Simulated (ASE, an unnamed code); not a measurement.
# H6C5N3ClO (Pnma) (128 atoms): a short ab initio trajectory

How do the atoms of H6C5N3ClO (Pnma) (128 atoms) move, and what local order do they keep?

Method: Kohn-Sham DFT, PBE+D3(BJ), PAW (set soft_2), plane waves, in the unnamed code.

### Step 1. Set-up

The cell holds 128 atoms: 48 H, 40 C, 24 N, 8 Cl and 8 O. Cell: a = 7.636 Å, b = 13.134 Å, c = 13.746 Å, α = 90.0°, β = 90.0°, γ = 90.0°. It derives from H6C5N3ClO (Pnma), repeated 1×2×1. H6C5N3ClO, space group Pnma, structure from the Crystallography Open Database, 1 x 2 x 1 conventional cells; every coordinate displaced by a Gaussian of 0.01 Å; bonds to H set to neutron lengths (C-H 1.089, N-H 1.015, O-H 0.983, B-H 1.19 Å) where the listed ones are shorter.

Before any run, some limits are plain. Sampling is at Γ alone, for a cell whose shortest periodic width is 8 Å.

### Step 2. Single point at the start

The forces at the start show how far the geometry lies from a minimum of this functional.

input.yaml

```yaml
crystal:
  lattice:
    - [7.6358, 0.0, 0.0]
    - [0.0, 13.1342, 0.0]
    - [0.0, 0.0, 13.746]
  atoms:
    - { symbol: H, position: [0.34937, 0.12608, 0.69495] }
    - { symbol: H, position: [0.15243, 0.37477, 0.19415] }
    - { symbol: H, position: [0.64987, 0.37476, 0.3056] }
    - { symbol: H, position: [0.84516, 0.12555, 0.80576] }
    [... 118 atom lines left out ...]
    - { symbol: Cl, position: [0.75176, 0.87385, 0.80568] }
    - { symbol: Cl, position: [0.74965, 0.6255, 0.30531] }
    - { symbol: O, position: [0.32145, 0.62478, 0.8455] }
    - { symbol: O, position: [0.17769, 0.87604, 0.34487] }
    - { symbol: O, position: [0.67822, 0.87399, 0.1553] }
    - { symbol: O, position: [0.8208, 0.62518, 0.65429] }
kpoints:
  mp_grid: { grid: [1, 1, 1] }
hamiltonian:
  xc: pbe
  dispersion: d3bj
scf:
  occupations: { method: fixed }
output:
  forces: true
```

On the command line:

```
dft run input.yaml --threads 4 --pin off --max-ram 8192MiB --backend cpu --events-out ev --progress --plain --runs-dir out
```

Run time: 7.8 s. Hardware: 4 threads of Arm Neoverse V2, shared host; peak memory 1.6 GiB.

Numbers from this run:

```
free energy            : -33199.8740 eV
free energy per atom   : -259.3740 eV/atom
SCF cycles             : 9
r.m.s. force component : 0.5049 eV/Å
longest force          : 2.597 eV/Å
Fermi energy           : 0.3212 eV
```

The r.m.s. force component of 0.50 eV/Å sets the starting point.

Length of the force by element:

| element | coordination | atoms | mean length of the force (eV/Å) | spread | least | most |
| --- | --- | --- | --- | --- | --- | --- |
| C | all | 40 | 1.17 | 0.530 | 0.174 | 2.60 |
| Cl | all | 8 | 0.278 | 0.249 | 0.0704 | 0.901 |
| H | all | 48 | 0.500 | 0.243 | 0.0995 | 0.970 |
| N | all | 24 | 0.662 | 0.286 | 0.116 | 1.31 |
| O | all | 8 | 0.625 | 0.299 | 0.196 | 1.01 |

### Step 3. Dynamics started at 600 K

A Nosé–Hoover thermostat steers the temperature while disturbing the dynamics little. The time step is 0.5 fs, short enough for the stretching of bonds to hydrogen.

input.yaml, as its differences from that of step 2:

```diff
@@ -16 +16,8 @@
   forces: true
+md:
+  timestep: 0.5
+  n_steps: 362
+  ensemble: nvt_nose_hoover
+  temperature: 600
+  initial_velocities: maxwell_boltzmann
+  seed: 445
```

Elapsed: 32 min, on 4 threads; peak memory 1.6 GiB; 2.1 h of CPU time.

The program notes that it switched symmetry off.

The trajectory, sampled:

| time (fs) | T (K) | potential (meV/atom) | conserved (meV/atom) |
| --- | --- | --- | --- |
| 0.0 | 600 | 0.0 | 0.00 |
| 12.0 | 431 | 21.9 | 0.06 |
| 24.0 | 358 | 32.0 | 0.13 |
| 36.0 | 370 | 31.8 | 0.13 |
| 48.5 | 361 | 34.5 | 0.10 |
| 60.5 | 359 | 36.6 | 0.13 |
| 72.5 | 358 | 38.8 | 0.15 |
| 84.5 | 381 | 37.4 | 0.14 |
| 96.5 | 399 | 36.7 | 0.11 |
| 108.5 | 365 | 42.5 | 0.12 |
| 120.5 | 424 | 36.5 | 0.14 |
| 132.5 | 387 | 43.1 | 0.16 |
| 145.0 | 404 | 42.8 | 0.11 |
| 157.0 | 425 | 42.3 | 0.12 |
| 169.0 | 422 | 44.9 | 0.18 |
| 181.0 | 433 | 45.8 | 0.19 |

Mean square displacement from the first frame to the last: H 1.9 Å², C 0.14 Å², N 0.13 Å², Cl 0.26 Å², O 0.17 Å².

Table of mean square displacement by time lag:

| time lag (fs) | C (Å²) | Cl (Å²) | H (Å²) | N (Å²) | O (Å²) |
| --- | --- | --- | --- | --- | --- |
| 0.5 | 2.1e-5 | 8.2e-6 | 2.3e-4 | 1.8e-5 | 1.6e-5 |
| 8.0 | 0.00449 | 0.00198 | 0.0389 | 0.00391 | 0.00357 |
| 11.5 | 0.00792 | 0.00394 | 0.0656 | 0.00705 | 0.00656 |
| 19.0 | 0.0145 | 0.00970 | 0.125 | 0.0135 | 0.0131 |
| 26.5 | 0.0208 | 0.0170 | 0.202 | 0.0194 | 0.0190 |
| 34.0 | 0.0286 | 0.0252 | 0.314 | 0.0262 | 0.0255 |
| 38.0 | 0.0327 | 0.0295 | 0.383 | 0.0299 | 0.0294 |
| 45.5 | 0.0401 | 0.0371 | 0.507 | 0.0368 | 0.0368 |
| 53.0 | 0.0486 | 0.0440 | 0.645 | 0.0439 | 0.0439 |
| 56.5 | 0.0529 | 0.0470 | 0.713 | 0.0473 | 0.0471 |
| 64.0 | 0.0618 | 0.0531 | 0.856 | 0.0544 | 0.0548 |
| 71.5 | 0.0706 | 0.0593 | 1.00 | 0.0628 | 0.0649 |
| 79.0 | 0.0793 | 0.0660 | 1.15 | 0.0731 | 0.0757 |
| 83.0 | 0.0835 | 0.0700 | 1.23 | 0.0789 | 0.0803 |
| 90.5 | 0.0899 | 0.0783 | 1.36 | 0.0891 | 0.0858 |

The drift taken off is the plain mean over atoms, not the centre of mass, so with hydrogen in the cell the heavy atoms' values at short lags are too large.

Over the second half of 181 fs the temperature averages 402 K with swings of 30 K r.m.s. The conserved energy stays within 0.20 meV/atom. From first frame to last H has the largest mean square displacement, 1.9 Å² at the end; the farthest move is 2.27 Å. The mean temperature of 402 K lies well off the 600 K of the input, so the thermostat hasn't yet brought the run to equilibrium. The run spans 0.18 ps, too short for its means to be equilibrium values.

### Step 4. Structure statistics late in the run

The g(r) is a mean over the second half.

Density 1.54 g/cm³, 10.77 Å³ an atom.

Mean of 14 frames. Pair distribution functions g(r), in bins of 0.2 Å:

| r (Å) | total | H-H | H-C | H-N | H-Cl | H-O | C-C |
| --- | --- | --- | --- | --- | --- | --- | --- |
| 1.00 | 1.45 | 0.00 | 6.20 | 0.00 | 0.00 | 0.00 | 0.00 |
| 1.20 | 1.45 | 0.00 | 5.20 | 0.00 | 0.00 | 0.00 | 0.00 |
| 1.40 | 2.21 | 0.00 | 0.00 | 0.00 | 0.00 | 0.00 | 1.56 |
| 1.60 | 0.28 | 0.71 | 0.00 | 0.00 | 0.00 | 0.00 | 0.92 |
| 1.80 | 1.02 | 6.26 | 0.00 | 0.00 | 0.00 | 0.06 | 0.00 |
| 2.00 | 0.41 | 0.30 | 0.55 | 0.02 | 0.00 | 5.11 | 0.00 |
| 2.20 | 0.85 | 0.32 | 0.96 | 0.16 | 0.00 | 2.87 | 2.92 |
| 2.40 | 0.81 | 0.31 | 0.07 | 0.64 | 0.07 | 0.42 | 1.22 |
| 2.60 | 0.80 | 0.74 | 0.33 | 1.51 | 0.51 | 0.63 | 0.07 |
| 2.80 | 0.60 | 0.68 | 0.35 | 1.29 | 1.72 | 0.91 | 0.00 |
| 3.00 | 0.60 | 0.71 | 0.50 | 1.27 | 2.00 | 0.88 | 0.04 |
| 3.20 | 0.89 | 0.78 | 0.84 | 1.14 | 2.38 | 1.01 | 0.49 |
| 3.40 | 1.03 | 0.77 | 0.93 | 0.82 | 1.91 | 1.05 | 0.64 |
| 3.60 | 1.26 | 0.91 | 1.00 | 0.63 | 1.52 | 0.79 | 1.89 |
| 3.80 | 1.29 | 0.99 | 1.30 | 0.93 | 1.17 | 1.07 | 1.48 |
| 4.00 | 1.21 | 1.13 | 1.43 | 0.99 | 1.03 | 0.96 | 1.72 |
| 4.20 | 1.15 | 1.15 | 1.33 | 1.18 | 0.99 | 0.86 | 1.58 |
| 4.40 | 1.08 | 1.05 | 1.31 | 1.33 | 1.07 | 0.75 | 1.06 |
| 4.60 | 1.12 | 0.91 | 1.29 | 1.51 | 1.05 | 0.86 | 1.25 |
| 4.80 | 1.09 | 0.87 | 1.25 | 1.43 | 1.15 | 0.99 | 0.99 |
| 5.00 | 0.99 | 0.79 | 1.17 | 1.20 | 1.00 | 1.15 | 0.78 |
| 5.20 | 0.86 | 0.91 | 1.04 | 1.23 | 0.62 | 0.83 | 0.60 |
| 5.40 | 0.87 | 0.87 | 0.94 | 1.18 | 0.85 | 0.73 | 0.58 |
| 5.60 | 0.85 | 0.91 | 0.95 | 1.13 | 0.72 | 1.00 | 0.53 |
| 5.80 | 0.84 | 0.87 | 0.96 | 1.15 | 0.85 | 1.04 | 0.49 |
| 6.00 | 0.85 | 0.91 | 0.93 | 1.11 | 1.07 | 0.84 | 0.59 |
| 6.20 | 0.85 | 0.98 | 0.80 | 0.98 | 0.92 | 0.97 | 0.87 |
| 6.40 | 0.95 | 0.99 | 0.87 | 0.87 | 0.77 | 0.99 | 0.94 |

### Step 5. Single point at the last frame

The last frame is solved once more, with the analyses that the dynamics left out.

input.yaml

```yaml
crystal:
  lattice:
    - [7.6358, 0.0, 0.0]
    - [0.0, 13.1342, 0.0]
    - [0.0, 0.0, 13.746]
  atoms:
    - { symbol: H, position: [0.37908, 0.16246, 0.70831] }
    - { symbol: H, position: [0.16746, 0.31429, 0.23004] }
    - { symbol: H, position: [0.62539, 0.37645, 0.3118] }
    - { symbol: H, position: [0.8838, 0.07195, 0.80488] }
    [... 118 atom lines left out ...]
    - { symbol: Cl, position: [0.71666, 0.90434, 0.79873] }
    - { symbol: Cl, position: [0.74387, 0.61131, 0.29595] }
    - { symbol: O, position: [0.2762, 0.6071, 0.85272] }
    - { symbol: O, position: [0.16671, 0.86057, 0.30851] }
    - { symbol: O, position: [0.64629, 0.86008, 0.13919] }
    - { symbol: O, position: [0.80711, 0.65958, 0.64948] }
kpoints:
  mp_grid: { grid: [1, 1, 1] }
hamiltonian:
  xc: pbe
  dispersion: d3bj
scf:
  occupations: { method: fixed }
output:
  forces: true
  stress: true
  populations: true
  dos:
    method: { smearing: { sigma: 0.1 } }
    de: 0.1
    projected: { site_lists: { C: [C], Cl: [Cl], H: [H], "N": ["N"], O: [O] } }
  eigenvalues: true
  write_density: true
  write_potential: true
  volumetric_format: npy
```

It took 20 s on 4 threads; peak memory 1.7 GiB.

Numbers from this run:

```yaml
free_energy: -33194.0104 eV
free_energy_per_atom: -259.3282 eV/atom
scf_cycles: 10
pressure: 1.482 GPa
r_m_s_force_component: 1.096 eV/Å
longest_force: 4.857 eV/Å
fermi_energy: 0.6359 eV
spacing_of_highest_filled_and_lowest_empty_level: 3.433 eV
spilling_of_the_projection: 0.01283
```

Length of the force by element:

| element | coordination | atoms | mean length of the force (eV/Å) | spread | least | most |
| --- | --- | --- | --- | --- | --- | --- |
| C | all | 40 | 2.22 | 0.815 | 1.01 | 4.86 |
| Cl | all | 8 | 0.823 | 0.589 | 0.184 | 2.02 |
| H | all | 48 | 1.11 | 0.612 | 0.300 | 3.01 |
| N | all | 24 | 1.88 | 0.883 | 0.609 | 3.65 |
| O | all | 8 | 2.30 | 0.795 | 1.05 | 3.56 |

Löwdin charges by element (they lack the spilled electrons, 0.043 e an atom on average):

| element | coordination | atoms | mean charge (e) | spread | least | most |
| --- | --- | --- | --- | --- | --- | --- |
| C | all | 40 | 0.0879 | 0.361 | -0.475 | 0.501 |
| Cl | all | 8 | 0.0569 | 0.0384 | -0.0071 | 0.109 |
| H | all | 48 | 0.213 | 0.0141 | 0.170 | 0.249 |
| N | all | 24 | -0.287 | 0.0222 | -0.328 | -0.229 |
| O | all | 8 | -0.22 | 0.0253 | -0.273 | -0.187 |

States in the cell by windows of 1 eV, zero at the Fermi level; the larger projections on atomic orbitals stand beside the total:

| from (eV) | to (eV) | total | C p | N p | Cl p | H s | O p | C s |
| --- | --- | --- | --- | --- | --- | --- | --- | --- |
| -14 | -13 | 1.9 | 0.5 | 0.2 | 0.0 | 0.3 | 0.0 | 0.8 |
| -13 | -12 | 27.7 | 4.5 | 2.7 | 0.0 | 4.3 | 3.7 | 10.6 |
| -12 | -11 | 2.4 | 0.2 | 0.2 | 0.0 | 0.5 | 0.5 | 0.9 |
| -11 | -10 | 1.3 | 0.2 | 0.4 | 0.0 | 0.2 | 0.0 | 0.3 |
| -10 | -9 | 30.7 | 5.7 | 8.6 | 0.9 | 3.6 | 0.6 | 7.7 |
| -9 | -8 | 15.1 | 6.6 | 6.5 | 0.2 | 0.4 | 0.4 | 0.4 |
| -8 | -7 | 17.5 | 6.4 | 2.2 | 0.6 | 2.0 | 3.8 | 1.3 |
| -7 | -6 | 13.2 | 6.0 | 2.7 | 0.3 | 0.8 | 2.8 | 0.2 |
| -6 | -5 | 37.3 | 16.8 | 5.2 | 4.8 | 3.8 | 4.6 | 0.6 |
| -5 | -4 | 36.8 | 19.1 | 4.6 | 2.3 | 5.9 | 3.5 | 0.3 |
| -4 | -3 | 50.9 | 19.6 | 10.8 | 4.4 | 7.9 | 2.4 | 0.4 |
| -3 | -2 | 33.0 | 10.1 | 6.5 | 2.8 | 5.3 | 6.4 | 0.1 |
| -2 | -1 | 37.8 | 3.6 | 8.8 | 20.9 | 1.3 | 2.5 | 0.1 |
| -1 | 0 | 44.4 | 2.3 | 29.2 | 2.8 | 1.0 | 4.9 | 0.3 |
| 0 | 1 | 2.0 | 0.1 | 1.6 | 0.1 | 0.0 | 0.0 | 0.0 |
| 1 | 3 | 0.0 | 0.0 | 0.0 | 0.0 | 0.0 | 0.0 | 0.0 |
| 3 | 4 | 20.0 | 10.7 | 6.4 | 0.5 | 0.8 | 0.7 | 0.1 |
| 4 | 5 | 12.0 | 6.4 | 3.7 | 0.3 | 0.3 | 0.7 | 0.1 |

With fixed occupations the program's Fermi level is the highest filled level; weight inside the gap is the broadening of levels at its edges.

Between -23 and -14 eV lie 80 more states.

The levels nearest the highest filled one (over half full), pooled over k-points and spins:

| level less the highest filled one (eV) | occupation |
| --- | --- |
| -0.192 | 2 |
| -0.150 | 2 |
| -0.112 | 2 |
| -0.0658 | 2 |
| -0.0096 | 2 |
| 0 | 2 |
| 3.43 | 0 |
| 3.48 | 0 |
| 3.52 | 0 |
| 3.59 | 0 |
| 3.70 | 0 |
| 3.73 | 0 |

Mean Löwdin charges: C +0.09, Cl +0.06, H +0.21, N -0.29, O -0.22 e (they miss 1.3 % of the electrons, so they add up to more than the cell's charge). Charges this small depend on the projection, at times even in sign. The largest share in the top eV of filled states is N p (67 % of the projected weight), and in the lowest eV of empty states C p (55 % of the projected weight).

### Step 6. Summary of results

```yaml
mean_temperature_second_half: 402.4 K
temperature_swing_second_half: 29.83 K
slope_of_the_conserved_energy_against_time_by_least_squares: 0.2532 meV/atom/ps
free_energy_per_atom: -259.3282 eV/atom
density: 1.538 g/cm³
pressure: 1.482 GPa
r_m_s_force_component: 1.096 eV/Å
spacing_of_highest_filled_and_lowest_empty_level: 3.433 eV
wall_time_of_the_3_dft_runs: 33 min
```

In words: Over the second half of 181 fs the temperature averages 402 K with swings of 30 K r.m.s. The conserved energy stays within 0.20 meV/atom. The mean temperature of 402 K lies well off the 600 K of the input, so the thermostat hasn't yet brought the run to equilibrium. The run spans 0.18 ps, too short for its means to be equilibrium values. Filled and empty levels are parted by 3.43 eV at Γ alone; the mesh holds the band edges only if they fold onto it, so the gap at this level can be narrower or closed, while semilocal functionals tend to narrow gaps against experiment.

What to keep in mind: The pressure of a single frame lacks the kinetic term, about 0.52 GPa here.

[Logs are printed without paths, hosts, clocks, repeated set-up lines and the standing remarks that a program may print on its own settings, such as how far it seeks lower states.]

[Hosts, paths, dates, database ids (printed as entryN), source tags and the programs' standing remarks are cut or masked in the printed files.]
